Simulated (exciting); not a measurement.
# K K-edge absorption of K2HfF6, all-electron BSE

Wanted: the near-edge spectrum and the bound core excitons at the K K edge of K2HfF6.

Calculated with exciting sodium; X-ray absorption, core-level Bethe-Salpeter equation, exchange and statically screened direct term, Tamm-Dancoff, all-electron LAPW+lo LDA.

Most raw output is cut from this account.

### Step 1. Starting point

It takes space group P-62m (No. 189, hexagonal). Conventional cell: a = 6.520 Å, b = 6.520 Å, c = 3.500 Å, α = 90.00°, β = 90.00°, γ = 120.00°. Nearest to Hf lie 9 F at 2.07 to 2.25 Å. K has 9 F at 2.64 to 2.83 Å nearest. F has 1 Hf at 2.07 Å and 4 K at 2.83 Å nearest. F has 2 Hf at 2.25 Å and 2 K at 2.64 Å nearest. Farther neighbours and most contacts between anions are not listed.

Structure file:

```
Hf K F
1.0
     6.52045    0.00000    0.00000
    -3.26022    5.64687    0.00000
     0.00000    0.00000    3.50025
Hf K F
1 2 6
Direct
  0.00000 0.00000 0.00000
  0.33333 0.66667 0.50000
  0.66667 0.33333 0.50000
  0.00000 0.68180 0.00000
  0.31820 0.31820 0.00000
  0.68180 0.00000 0.00000
  0.21636 0.00000 0.50000
  0.78364 0.78364 0.50000
  0.00000 0.21636 0.50000
```

Differences between curves are given as r.m.s. difference over r.m.s. height.

### Step 2. The self-consistent potential

The species files are the program's own, with muffin-tin radii set in the input.

Input file input.xml:

```
<input>
  <title>K2HfF6</title>
  <structure speciespath="." autormt="false" epslat="1.0e-5">
    <crystal>
      <basevect>12.3218615626 0.0000000000 0.0000000000</basevect>
      <basevect>-6.1609307813 10.6710451350 0.0000000000</basevect>
      <basevect>0.0000000000 0.0000000000 6.6145138665</basevect>
    </crystal>
    <species speciesfile="Hf.xml" rmt="2.205">
      <atom coord="0.0000000000 0.0000000000 0.0000000000"/>
    </species>
    <species speciesfile="K.xml" rmt="2.425">
      <atom coord="0.3333333333 0.6666666667 0.5000000000"/>
      <atom coord="0.6666666667 0.3333333333 0.5000000000"/>
    </species>
    <species speciesfile="F.xml" rmt="1.598">
      <atom coord="0.0000000000 0.6818050000 0.0000000000"/>
      <atom coord="0.3181950000 0.3181950000 0.0000000000"/>
      <atom coord="0.6818050000 0.0000000000 0.0000000000"/>
      <atom coord="0.2163610000 0.0000000000 0.5000000000"/>
      <atom coord="0.7836390000 0.7836390000 0.5000000000"/>
      <atom coord="0.0000000000 0.2163610000 0.5000000000"/>
    </species>
  </structure>
  <groundstate do="fromscratch" xctype="LDA_PW" ngridk="3 3 4" rgkmax="6.5" gmaxvr="14" nempty="8" swidth="0.001" maxscl="100" epsengy="1e-5"/>
</input>
```

Run with:

```sh
$ OMP_NUM_THREADS=1 mpirun -n 2 exciting
```

Run time: 3.9 min. Hardware: 2 MPI ranks of Arm Neoverse V2, shared host.

The mesh shows a gap of 6.50 eV. Core levels (Dirac, from the valence top):

```
atom  level  energy (eV)
   K  1s1/2      -3501.5
   K  2s1/2       -342.5
   K  2p1/2       -272.2
   K  2p3/2       -269.4
```

### Step 3. A richer basis for the empty states

Each species file gets more local orbitals, built from u and its energy derivative at 0.15 Ha and u at 0.9 Ha.

input.xml is that of step 2.

Input file SPECIES.xml, added lines:

```
<lo l="L">  <!-- L = 0, 1, 2, and 3 from Cs on -->
  <wf matchingOrder="0" trialEnergy="0.1500" searchE="false"/>
  <wf matchingOrder="1" trialEnergy="0.1500" searchE="false"/>
  <wf matchingOrder="0" trialEnergy="0.9000" searchE="false"/>
</lo>
```

Run with:

```sh
$ OMP_NUM_THREADS=1 mpirun -n 2 exciting
```

Wall time 4.4 min (2 MPI ranks).

Against the first ground state the total energy moves by -8 meV an atom and the gap by -0.02 eV.

### Step 4. Screening, kernels and BSE for K atom 2

The absorber has 3 F at 2.64 Å and 6 F at 2.83 Å (9-fold, site symmetry -6).

Changes to input.xml since step 3:

```diff
@@ -24,3 +24,20 @@
   </structure>
-  <groundstate do="fromscratch" xctype="LDA_PW" ngridk="3 3 4" rgkmax="6.5" gmaxvr="14" nempty="8" swidth="0.001" maxscl="100" epsengy="1e-5"/>
+  <groundstate do="skip" xctype="LDA_PW" ngridk="3 3 4" rgkmax="6.5" gmaxvr="14" nempty="8" swidth="0.001" maxscl="100" epsengy="1e-5"/>
+  <xs xstype="BSE" ngridk="2 2 4" ngridq="2 2 4" vkloff="0.097 0.273 0.493" rgkmax="6.5" nempty="62" gqmax="3" lmaxapwwf="5" lmaxemat="2" broad="0.01654" tevout="true">
+    <energywindow intv="128.475 130.091" points="439"/>
+    <screening screentype="full" nempty="92"/>
+    <BSE xas="true" xasspecies="2" xasatom="1" xasedge="K" bsetype="singlet" nstlxas="1 58"/>
+    <qpointset>
+      <qpoint>0 0 0</qpoint>
+    </qpointset>
+    <plan>
+      <doonly task="xsgeneigvec"/>
+      <doonly task="writepmatxs"/>
+      <doonly task="scrgeneigvec"/>
+      <doonly task="scrwritepmat"/>
+      <doonly task="screen"/>
+      <doonly task="scrcoulint"/>
+      <doonly task="exccoulint"/>
+    </plan>
+  </xs>
 </input>
```

Input file input.xml for the last start (plan only):

```
  <plan>
    <doonly task="bse"/>
  </plan>
```

Run with:

```sh
$ OMP_NUM_THREADS=1 mpirun -n 2 exciting
$ OMP_NUM_THREADS=2 exciting
```

The job ended after 24 min (2 MPI ranks).

Wall time by task: xsgeneigvec 26 s, writepmatxs 9.9 s, scrgeneigvec 26 s, scrwritepmat 8 s, screen 3.7 min, scrcoulint 4.2 min, exccoulint 15 min, bse 6.3 s.

The K K spectrum of K atom 2 (energy from the Kohn–Sham onset, core level to the lowest empty state found on the meshes used, 3507.97 eV; the ground-state mesh sets it, and the shifted mesh has its lowest transition 0.50 eV above it; Im ε scaled to the maximum of the singlet run; cut below the end of the band set):

```
E (eV)  isotropic  ε ⊥ c  ε ∥ c
  -5.5       0.02   0.02   0.03
  -5.0       0.03   0.02   0.03
  -4.5       0.03   0.03   0.04
  -4.0       0.04   0.04   0.05
  -3.5       0.07   0.08   0.06
  -3.0       0.08   0.08   0.09
  -2.5       0.09   0.07   0.13
  -2.0       0.13   0.08   0.22
  -1.5       0.25   0.13   0.48
  -1.0       0.58   0.27   1.19
  -0.5       0.64   0.43   1.04
   0.0       0.64   0.46   1.01
   0.5       0.76   0.58   1.12
   1.0       0.89   0.77   1.13
   1.5       1.00   1.08   0.83
   2.0       0.85   1.01   0.53
   2.5       0.69   0.80   0.49
   3.0       0.68   0.71   0.63
   3.5       0.63   0.60   0.67
   4.0       0.40   0.40   0.39
   4.5       0.33   0.38   0.24
   5.0       0.43   0.56   0.17
   5.5       0.56   0.76   0.16
   6.0       0.73   1.00   0.19
   6.5       0.77   1.04   0.24
   7.0       0.83   1.05   0.40
   7.5       0.76   0.77   0.75
   8.0       0.67   0.64   0.72
   8.5       0.60   0.54   0.72
   9.0       0.60   0.52   0.78
   9.5       0.69   0.56   0.94
  10.0       0.55   0.50   0.63
  10.5       0.44   0.44   0.44
  11.0       0.38   0.37   0.40
  11.5       0.32   0.32   0.34
  12.0       0.24   0.24   0.26
  12.5       0.22   0.22   0.21
  13.0       0.21   0.23   0.17
  13.5       0.19   0.21   0.15
  14.0       0.19   0.21   0.15
  14.5       0.15   0.16   0.12
  15.0       0.15   0.16   0.13
  15.5       0.17   0.18   0.15
  16.0       0.15   0.17   0.12
  16.5       0.15   0.16   0.12
  17.0       0.16   0.17   0.14
  17.5       0.15   0.15   0.15
  18.0       0.16   0.15   0.17
  18.5       0.17   0.16   0.20
  19.0       0.18   0.16   0.21
  19.5       0.20   0.18   0.23
  20.0       0.28   0.26   0.32
  20.5       0.31   0.32   0.31
  21.0       0.27   0.25   0.29
  21.5       0.21   0.20   0.23
  22.0       0.16   0.15   0.17
```

Maxima (height): -0.8 eV (0.68), 1.5 eV (1.00), 3.2 eV (0.71), 6.3 eV (0.79), 7.0 eV (0.83), 9.5 eV (0.69) and 20.5 eV (0.32); 1 lower ones aren't listed.

The Hamiltonian has 1856 rows. The lowest groups of eigenvalues and the brightest ones, on the scale above (the program counts from the shifted mesh's onset, 0.50 eV higher). Core spinors bring spin-forbidden partners, so dark means forbidden by spin or by symmetry, and the shifted mesh splits states that symmetry would keep together:

```
energy (eV)  states within 10 meV  relative strength
     -3.793                     2               dark
     -3.457                     2               dark
     -3.442                     2               dark
     -3.279                     2              0.049
     -3.262                     2              0.050
     -1.660                     2             2.5e-4
     -0.874                     2               1.00
      1.381                     2               0.42
      1.752                     4               0.71
      3.301                     4               0.41
      6.302                     2               0.43
      6.989                     2               0.56
      7.037                     2               0.50
```

### Step 5. Independent particles

Changes to input.xml since step 4:

```diff
@@ -28,3 +28,3 @@
     <screening screentype="full" nempty="92"/>
-    <BSE xas="true" xasspecies="2" xasatom="1" xasedge="K" bsetype="singlet" nstlxas="1 58"/>
+    <BSE xas="true" xasspecies="2" xasatom="1" xasedge="K" bsetype="IP" nstlxas="1 58"/>
     <qpointset>
@@ -33,9 +33,3 @@
     <plan>
-      <doonly task="xsgeneigvec"/>
-      <doonly task="writepmatxs"/>
-      <doonly task="scrgeneigvec"/>
-      <doonly task="scrwritepmat"/>
-      <doonly task="screen"/>
-      <doonly task="scrcoulint"/>
-      <doonly task="exccoulint"/>
+      <doonly task="bse"/>
     </plan>
```

Run with:

```sh
$ OMP_NUM_THREADS=2 exciting
```

The job ended after 3 s (2 threads).

Maxima (height): 5.6 eV (0.49), 9.8 eV (0.64), 13.1 eV (1.11), 16.6 eV (0.32) and 18.8 eV (0.30). Against the singlet run the r.m.s. difference is 83 %. Moving the earlier curve by +4.3 eV leaves 44 %. The highest maximum lies at 13.1 eV (1.11), against 1.5 eV (1.00).

### Step 6. Exchange alone

Changes to input.xml since step 5:

```diff
@@ -28,3 +28,3 @@
     <screening screentype="full" nempty="92"/>
-    <BSE xas="true" xasspecies="2" xasatom="1" xasedge="K" bsetype="IP" nstlxas="1 58"/>
+    <BSE xas="true" xasspecies="2" xasatom="1" xasedge="K" bsetype="RPA" nstlxas="1 58"/>
     <qpointset>
```

Run with:

```sh
$ OMP_NUM_THREADS=2 exciting
```

The job ended after 7.5 s (2 threads).

Maxima (height): 5.6 eV (0.49), 9.8 eV (0.64), 13.1 eV (1.11), 16.6 eV (0.32) and 18.8 eV (0.30). The spectrum is that of the independent-particle run within 1 %.

### Step 7. A changed run

In this try the input is made faulty on purpose, to show what that does.

Changes to input.xml since step 6:

```diff
@@ -25,6 +25,6 @@
   <groundstate do="skip" xctype="LDA_PW" ngridk="3 3 4" rgkmax="6.5" gmaxvr="14" nempty="8" swidth="0.001" maxscl="100" epsengy="1e-5"/>
-  <xs xstype="BSE" ngridk="2 2 4" ngridq="2 2 4" vkloff="0.097 0.273 0.493" rgkmax="6.5" nempty="62" gqmax="3" lmaxapwwf="5" lmaxemat="2" broad="0.01654" tevout="true">
+  <xs xstype="BSE" ngridk="2 2 4" ngridq="2 2 4" vkloff="0.097 0.273 0.493" rgkmax="6.5" nempty="62" gqmax="0.6" lmaxapwwf="5" lmaxemat="2" broad="0.01654" tevout="true">
     <energywindow intv="128.475 130.091" points="439"/>
     <screening screentype="full" nempty="92"/>
-    <BSE xas="true" xasspecies="2" xasatom="1" xasedge="K" bsetype="RPA" nstlxas="1 58"/>
+    <BSE xas="true" xasspecies="2" xasatom="1" xasedge="K" bsetype="singlet" nstlxas="1 58"/>
     <qpointset>
@@ -33,3 +33,6 @@
     <plan>
-      <doonly task="bse"/>
+      <doonly task="xsgeneigvec"/>
+      <doonly task="screen"/>
+      <doonly task="scrcoulint"/>
+      <doonly task="exccoulint"/>
     </plan>
```

Input file input.xml for the last start (plan only):

```
  <plan>
    <doonly task="bse"/>
  </plan>
```

Run with:

```sh
$ OMP_NUM_THREADS=1 mpirun -n 2 exciting
$ OMP_NUM_THREADS=2 exciting
```

Run time: 3.5 min. Hardware: 2 MPI ranks.

The input has a fault: the cutoff of the kernels is far too low. The spectrum differs from the singlet run by 40 % r.m.s. The highest maximum lies at 9.9 eV (0.95), against 1.5 eV (1.00). The first bright state moves from -3.26 to -0.73 eV. The kernels miss the short-range part of the Coulomb interaction, its components above their cutoff.

```
E (eV)  first run  this run
  -5.0       0.03      0.02
  -4.0       0.04      0.02
  -3.0       0.08      0.03
  -2.0       0.13      0.06
  -1.0       0.58      0.25
   0.0       0.64      0.33
   1.0       0.89      0.50
   2.0       0.85      0.54
   3.0       0.68      0.47
   4.0       0.40      0.51
   5.0       0.43      0.31
   6.0       0.73      0.44
   7.0       0.83      0.65
   8.0       0.67      0.78
   9.0       0.60      0.70
  10.0       0.55      0.94
  11.0       0.38      0.68
  12.0       0.24      0.47
  13.0       0.21      0.34
  14.0       0.19      0.29
  15.0       0.15      0.20
  16.0       0.15      0.21
  17.0       0.16      0.23
  18.0       0.16      0.21
  19.0       0.18      0.23
  20.0       0.28      0.30
  21.0       0.27      0.41
  22.0       0.16      0.25
```

### Step 8. The levels of theory side by side

```
  level  curve passes 0.15 (eV)  highest maximum (eV)  its height
     IP                     2.2                  13.1        1.11
    RPA                     2.2                  13.1        1.11
singlet                    -1.8                   1.5        1.00
```

```
E (eV)    IP   RPA  singlet
  -5.0  0.01  0.01     0.03
  -4.0  0.01  0.01     0.04
  -3.0  0.01  0.01     0.08
  -2.0  0.01  0.01     0.13
  -1.0  0.02  0.02     0.58
   0.0  0.04  0.04     0.64
   1.0  0.13  0.13     0.89
   2.0  0.14  0.14     0.85
   3.0  0.28  0.28     0.68
   4.0  0.40  0.40     0.40
   5.0  0.41  0.41     0.43
   6.0  0.42  0.42     0.73
   7.0  0.27  0.27     0.83
   8.0  0.36  0.36     0.67
   9.0  0.52  0.52     0.60
  10.0  0.63  0.63     0.55
  11.0  0.72  0.71     0.38
  12.0  0.91  0.91     0.24
  13.0  1.11  1.11     0.21
  14.0  0.65  0.65     0.19
  15.0  0.46  0.46     0.15
  16.0  0.30  0.30     0.15
  17.0  0.29  0.29     0.16
  18.0  0.25  0.25     0.16
  19.0  0.30  0.30     0.18
  20.0  0.27  0.27     0.28
  21.0  0.27  0.27     0.27
  22.0  0.46  0.46     0.16
```

### Step 9. Results

| Property | Result |
| --- | --- |
| absorber and edge | K K, atom 2 |
| surroundings | 3 F at 2.64 Å and 6 F at 2.83 Å (9-fold, site symmetry -6) |
| first bright state | -3.26 eV from the Kohn–Sham onset, on this mesh |
| highest maximum | 1.5 eV |
| cost of the BSE run | 24 min on 2 MPI ranks of Arm Neoverse V2, shared host; the last task ran on as many threads |

In words: Is a core exciton bound? Yes on this mesh: the first bright state (over 5 % of the brightest) lies at -3.26 eV from the Kohn–Sham onset and at -3.76 eV from the lowest bare transition of its own mesh; weaker or dark states reach down to -3.79 eV. Exchange alone changes the independent-particle spectrum by 0.1 % r.m.s. A mesh of 16 points doesn't converge binding energies, and fine structure above the first lines is partly noise of the mesh. Exchange and the short-range direct term aren't converged in the kernel cutoff. The zero comes from the unshifted 3×3×4 ground-state mesh; it is exact only where the band minimum lies on that mesh. The Kohn–Sham onset, 3508 eV, is no photon energy (tabulated edge of the element: 3608.4 eV): the scale needs a rigid shift. No quasiparticle correction widens the gap or stretches the bands. Vibrations and energy-dependent lifetimes are left out. The structure is a Materials Project entry, computed there, and may be a hypothetical form.

[Logs are printed without paths, hosts, clocks, repeated set-up lines and the standing remarks that a program may print on its own settings, such as how far it seeks lower states.]

[Hosts, paths, dates, database ids (printed as entryN), source tags and the programs' standing remarks are cut or masked in the printed files.]
